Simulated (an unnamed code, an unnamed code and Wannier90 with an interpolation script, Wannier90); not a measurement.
## G0W0 band structure of ZnSe (Stilleite)

G0W0 gives levels on a mesh alone; what do the bands of ZnSe (Stilleite) look like between the points?

Program: the unnamed code. Level of theory: LDA, Wannier functions and G0W0, plane waves, PAW. Results are calculated unless marked as measured.

**What was measured.**

- Gap 2.695 ± 0.003 eV: excitonic gap from free-exciton PL, not corrected for exciton binding; photoluminescence; 300 K; bulk crystal (Bridgman-grown crystal, polished and etched) (“Alloy Disordering Effects on the Thermal Conductivity and Energy Gap Temperature Dependence of Cd1−xZnxSe Ternary Crystals Grown by the Bridgman Method”, 2023, pmc:10253836).

### 1. Starting point

It takes space group F-43m (No. 216, cubic). The conventional cell has a = 5.668 Å, b = 5.668 Å, c = 5.668 Å, α = 90.00°, β = 90.00°, γ = 90.00°. Nearest to Zn lie 4 Se at 2.45 Å. Nearest to Se lie 4 Zn at 2.45 Å. Farther neighbours and most contacts between anions are not listed.

As a file:

```cif
data_structure
_symmetry_space_group_name_H-M 'F-43m'
_symmetry_Int_Tables_number 216
_cell_length_a 5.6676
_cell_length_b 5.6676
_cell_length_c 5.6676
_cell_angle_alpha 90.000
_cell_angle_beta 90.000
_cell_angle_gamma 90.000
_cell_volume 182.05
loop_
_atom_site_label
_atom_site_type_symbol
_atom_site_symmetry_multiplicity
_atom_site_Wyckoff_symbol
_atom_site_fract_x
_atom_site_fract_y
_atom_site_fract_z
_atom_site_occupancy
Zn1 Zn 4 a 0.00000 0.00000 0.00000 1
Se1 Se 4 c 0.25000 0.25000 0.25000 1
```

The cell and positions come from the Crystallography Open Database and are kept as given unless a step says otherwise. The default PAW set here is soft_2. Its files were made with PBE.

### 2. LDA bands

The cheap functional maps the bands first; the places of the edges decide which points the dearer methods must see.

This step: DFT, LDA, plane waves, PAW.

File input.yaml:

```yaml
crystal:
  lattice:
    - [0.0, 2.8338, 2.8338]
    - [2.8338, 0.0, 2.8338]
    - [2.8338, 2.8338, 0.0]
  atoms:
    - { symbol: Zn, position: [0.0, 0.0, 0.0] }
    - { symbol: Se, position: [0.75, 0.75, 0.75] }
kpoints:
  mp_grid: { grid: [8, 8, 8] }
  band_path:
    path:
      - [[0.0, 0.0, 0.0], [-0.5, -0.5, 0.0], [-0.375, -0.375, 0.25]]
      - [[-0.375, 0.0, 0.375], [0.0, 0.0, 0.0], [0.0, 0.0, 0.5], [-0.5, -0.25, 0.25], [-0.5, -0.5, 0.0]]
    npoints: 10
hamiltonian:
  xc: lda
scf:
  occupations: { method: fermi_dirac, width: 0.02 }
  n_extra_bands: 30
output:
  eigenvalues: true
  fatbands: true
  write_density: true
  write_potential: true
  elf: true
  volumetric_format: npy
```

Command:

```console
$ dft run input.yaml --threads 12 --pin off --max-ram 22118MiB --backend cpu --events-out ev --progress --plain --runs-dir out
```

Numbers of over 12 decimals in the logs are rounded to 6 here.

What it wrote:

```text
scf.n_extra_bands = 30 over 14 filled bands (N_el = 28.0): the run solves 44 bands
Engine: dft, aarch64-unknown-linux-gnu
Pseudopotentials: kind: paw
Pseudopotential: Zn, paw, valence charge 12, recommended cutoff 420 eV (normal), Zn.paw
Pseudopotential: Se, paw, valence charge 16, recommended cutoff 420 eV (normal), Se.paw
Functional definition: SPW92
  exchange = slater_x
  correlation = pw_c
Crystal: 2 atoms, lattice volume = 45.513 Å³
Basis set: ecut = 420 eV, 893 PW (Γ)
Bands: 44, of which v1, the nominal top of the filled ones, is band 14 counted from 1 (13 counted from 0)
Symmetry: 24 space group operations
Space group: F-43m (ITA 216), of the structure as read, at distance tolerance 3.6e-5 Å
k-points: 29 of 512 (time reversal used)
Non-local potential: Zn, projectors of the file, l = 0: 2, l = 1: 2, l = 2: 3, l = 3: 1
Non-local potential: Se, projectors of the file, l = 0: 2, l = 1: 2, l = 2: 3, l = 3: 1
PAW form: soft (Blöchl's): semilocal exchange-correlation on the pseudo side does not see the compensation charge
PAW frozen core: Zn, regenerated for the run's functional, and the local potential with it (the file was generated under x = pbe(κ = 0.804, μ = 0.219515), c = pbe(β = 0.066725))
PAW frozen core: Se, regenerated for the run's functional, and the local potential with it (the file was generated under x = pbe(κ = 0.804, μ = 0.219515), c = pbe(β = 0.066725))
PAW one-centre angular grid: Zn, 590 points (default); XC on 64 Gauss nodes
PAW one-centre angular grid: Se, 590 points (default); XC on 64 Gauss nodes
Initial density: superposition of atomic densities (neutral atoms: chi_scale 0, normalization atom), corrected by the library's trained network
Initial wavefunctions: pseudopotential atomic-orbital guess
Functional: x = slater, c = lda
SCF iter   1: F=—  HF=-8630.825989 eV  |F-HF|=—  |Δ(HF+E_count)|=         —  Δρ=5.26e-3  dr2=7.77e-3  ethr=1.77e-3  ⟨swp⟩=5.8  Hψ=5570  notcnv=0  defer=405
preconditioner: auto → none  [insulator: Δε(μ)=0.994 eV  Ē_g=28.895 eV  σ=0.020 eV  W_gap=1.00  n_scr=14 (ndim 8)  ℏωp=23.4 eV  f_vac=0.121  D(μ)=0.00/eV (n_scr^D=0)  ε∞_Penn≈1.7]
SCF iter   2: F=—  HF=-8630.824040 eV  |F-HF|=—  |Δ(HF+E_count)|=   1.95e-3  Δρ=2.06e-3  dr2=8.88e-4  ethr=2.78e-5  ⟨swp⟩=2.7  Hψ=1842  notcnv=0  defer=707
SCF iter   3: F=—  HF=-8630.823952 eV  |F-HF|=—  |Δ(HF+E_count)|=   8.83e-5  Δρ=1.27e-3  dr2=3.23e-4  ethr=3.17e-6  ⟨swp⟩=2.0  Hψ=942  notcnv=0  defer=707
SCF iter   4: F=—  HF=-8630.823879 eV  |F-HF|=—  |Δ(HF+E_count)|=   7.27e-5  Δρ=2.94e-4  dr2=3.57e-5  ethr=1.15e-6  ⟨swp⟩=2.0  Hψ=871  notcnv=0  defer=707
SCF iter   5: F=—  HF=-8630.823861 eV  |F-HF|=—  |Δ(HF+E_count)|=   1.85e-5  Δρ=2.22e-5  dr2=2.30e-7  ethr=1.28e-7  ⟨swp⟩=2.0  Hψ=797  notcnv=0  defer=707
SCF iter   6: F=-8630.823861 eV  HF=-8630.823861 eV  |F-HF|=1.07e-8  |Δ(HF+E_count)|=   1.02e-7  Δρ=5.43e-6  dr2=8.52e-9  ethr=3.57e-10  ⟨swp⟩=10.1  Hψ=6933  notcnv=0
SCF 1 converged in 6 iterations: F = -8630.823861 eV  dr2 = 8.52e-9
[...]
NSCF: frozen V_eff on 62 k-points
SCF converged after 6 iterations
Free energy (F): -8630.823861 eV
Harris-Foulkes:  -8630.823861 eV  (|F-HF|=1.07e-8)
Internal energy: -8630.823861 eV  (E = F + TS)
E sigma→0 (E₀):  -8630.823861 eV
Fermi energy:    6.980725 eV
--- Per-component energies (eV) ---
  E_band       = -394.138384
  E_kinetic    = 250.781296
  E_local      = -4403.700611  (includes V_loc(G=0)·N_el)
  E_nonlocal   = 27.811797
  E_hartree    = 2033.933148
  E_xc         = -238.921474
  E_vxc        = -151.798089  (∫ρ·V_xc dr)
  E_paw        = -3583.558777  (= ΣΔE_a)
  E_vpaw       = -185.103961  (= ΣTr[D̂ρ^β])
  E_aug_tail   = -0.000897  (compensation charges beyond the density's cutoff)
  E_ewald      = -2720.942845
  E_core_change = 3.774504  (= ΣΔE_core)
  E_smearing   = -0.000000  (= −TS)
  E_closure    = -0.000000  (closes the sum)
  Σ components = -8630.823861   (vs F -8630.823861, Δ=0.00e0)
--- Band table (eV; the first three rows and the last of 29) ---
  k-point 0: bands = [... 10 lower, 0.1559, 6.4539, 6.4539, 6.4539, 7.4856, 12.1702, 12.1702, 12.1702, ... 26 higher]
  k-point 1: bands = [... 10 lower, 0.1545, 5.0707, 6.3003, 6.3003, 8.5333, 12.0802, 12.4244, 12.4244, ... 26 higher]
  k-point 2: bands = [... 10 lower, 0.1559, 3.3368, 5.9731, 5.9731, 9.0120, 12.8032, 12.8032, 12.8548, ... 26 higher]
  k-point 28: bands = [... 10 lower, 0.4568, 1.7071, 3.6551, 3.7584, 11.8004, 11.8981, 13.2622, 14.0196, ... 26 higher]
```

The job ended after 2.2 s (12 threads of Arm Neoverse V2, shared host; peak memory 0.47 GiB; 17 s of CPU time).

Numbers from this step:

```
filled bands         : 14
gap                  : 1.032 eV
valence top at       : Γ
conduction bottom at : Γ
least direct gap     : 1.032 eV
```

The gap is direct, at Γ.

ELF in the ac plane of a cell with a along [110], b along [-110] and c along [001] of the cube at fractional y = 0.000, with atoms of Zn and Se within 0.2 Å of it. It is the smooth field of the valence electrons, not physical close to the nuclei.

Ten even steps from '_' (0.00) to '@' (0.80), each cell a mean:
```
____::::::----::::..______::::::----::::..__
..::::....____..::::....::::....____..::::..
::::....________..::::::::....________..::::
......____________..........____________....
____________________________________________
____________________________________________
______..::--::..____________..::--::..______
____..==**##**++::________..==**##**++::____
__..==##%%@@@@%%++::____..==##%%@@@@%%++::__
__::**%%@@%%%%@@%%==..__::**%%@@%%%%@@%%==..
..==%%@@##--++%%@@**::..==%%@@##--++%%@@**::
::==%%@@##--==@@@@**::::==%%@@##--==@@@@**::
::::**@@@@##%%@@%%--::::::**@@@@##%%@@%%--::
__..--##@@@@@@%%==::____..--##@@@@@@%%==::__
____::--**####++::..______::--**####++::..__
```
Columns run along a (8.0 Å), rows up along c (5.7 Å), edges of the conventional cell, whose origin can differ from the input's. Atoms in or near the plane, at fractional coordinates: Zn at (0.50, 0.00), Zn at (0.00, 0.00), Se at (0.75, 0.25), Se at (0.25, 0.25).

Electrostatic potential energy in the ac plane of a cell with a along [110], b along [-110] and c along [001] of the cube at fractional y = 0.000, with atoms of Zn and Se within 0.2 Å of it. With pseudopotentials it is smooth inside the atoms' cores, unlike the true potential.

Values in eV, 8 rows by 16 columns, each cell a mean:
```
-26 -11   7  10  11   9  -3 -24 -26 -11   7  10  11   9  -3 -24
  4   8  10  11  11  11   9   5   4   8  10  11  11  11   9   5
 11  11  11  11  11  11  11  11  11  11  11  11  11  11  11  11
 12  12  11  11  10  11  11  12  12  12  11  11  10  11  11  12
 12  11   7  -1  -3   4  10  11  12  11   7  -1  -3   4  10  11
 10   8  -7  -6  -3 -11   5  10  10   8  -7  -6  -3 -11   5  10
 -2   4  -5  -9  -7  -9   4   0  -2   4  -5  -9  -7  -9   4   0
-30 -16   5   4   3   5  -7 -28 -30 -16   5   4   3   5  -7 -28
```
Columns run along a (8.0 Å; values clipped at the 3rd and 97th percentile), rows up along c (5.7 Å), edges of the conventional cell, whose origin can differ from the input's. Atoms in or near the plane, at fractional coordinates: Zn at (0.50, 0.00), Zn at (0.00, 0.00), Se at (0.75, 0.25), Se at (0.25, 0.25).

### 3. Overlaps and projections on 16×16×16

This step: overlaps and projections of LDA states for Wannier90, plane waves, PAW.

input.yaml, the sections that differ from step 2:

```yaml
kpoints:
  mp_grid: { grid: [8, 8, 8] }
scf:
  occupations: { method: fixed }
  n_extra_bands: 30
output:
  wannier:
    kmesh: [16, 16, 16]
    projections: [{ species: Se, l: p, shell: 4 }, { species: Zn, l: s, shell: 4 }]
    minimise: false
    seedname: w
    disentanglement: { window: [1.02, 16.61], frozen_window: [1.02, 7.99] }
# crystal, hamiltonian: as in step 2
```

What it wrote:

```text
[...]
Crystal: 2 atoms, lattice volume = 45.513 Å³
Basis set: ecut = 420 eV, 893 PW (Γ)
Bands: 44, of which v1, the nominal top of the filled ones, is band 14 counted from 1 (13 counted from 0)
Symmetry: 24 space group operations
[...]
k-points: 29 of 512 (time reversal used)
[...]
--- Band table (eV; the first three rows and the last of 29) ---
  k-point 0: bands = [... 10 lower, 0.1559, 6.4538, 6.4538, 6.4538, 7.4856, 12.1702, 12.1702, 12.1702, ... 26 higher]
  k-point 1: bands = [... 10 lower, 0.1545, 5.0707, 6.3003, 6.3003, 8.5333, 12.0802, 12.4244, 12.4244, ... 26 higher]
  k-point 2: bands = [... 10 lower, 0.1559, 3.3368, 5.9731, 5.9731, 9.0120, 12.8032, 12.8032, 12.8548, ... 26 higher]
  k-point 28: bands = [... 10 lower, 0.4568, 1.7071, 3.6551, 3.7583, 11.8004, 11.8981, 13.2622, 14.0196, ... 26 higher]
[key lines of the parts left out:]
SCF converged after 6 iterations
Free energy (F): -8630.823861 eV
Fermi energy:    6.453841 eV
```

The job ended after 13 s (12 threads; peak memory 3.5 GiB).

(Part 1 of 3 ends here.)

[Paths, hosts, dates, memory and timing lines, banners, echoed tables and standing remarks are left out of the program output.]

[Logs are printed without paths, hosts, clocks, repeated set-up lines and the standing remarks that a program may print on its own settings, such as how far it seeks lower states.]

[Runs of the session that timed out or met a known fault of the program may be left out.]

[Hosts, paths, dates, database ids (printed as entryN), source tags and the programs' standing remarks are cut or masked in the printed files.]
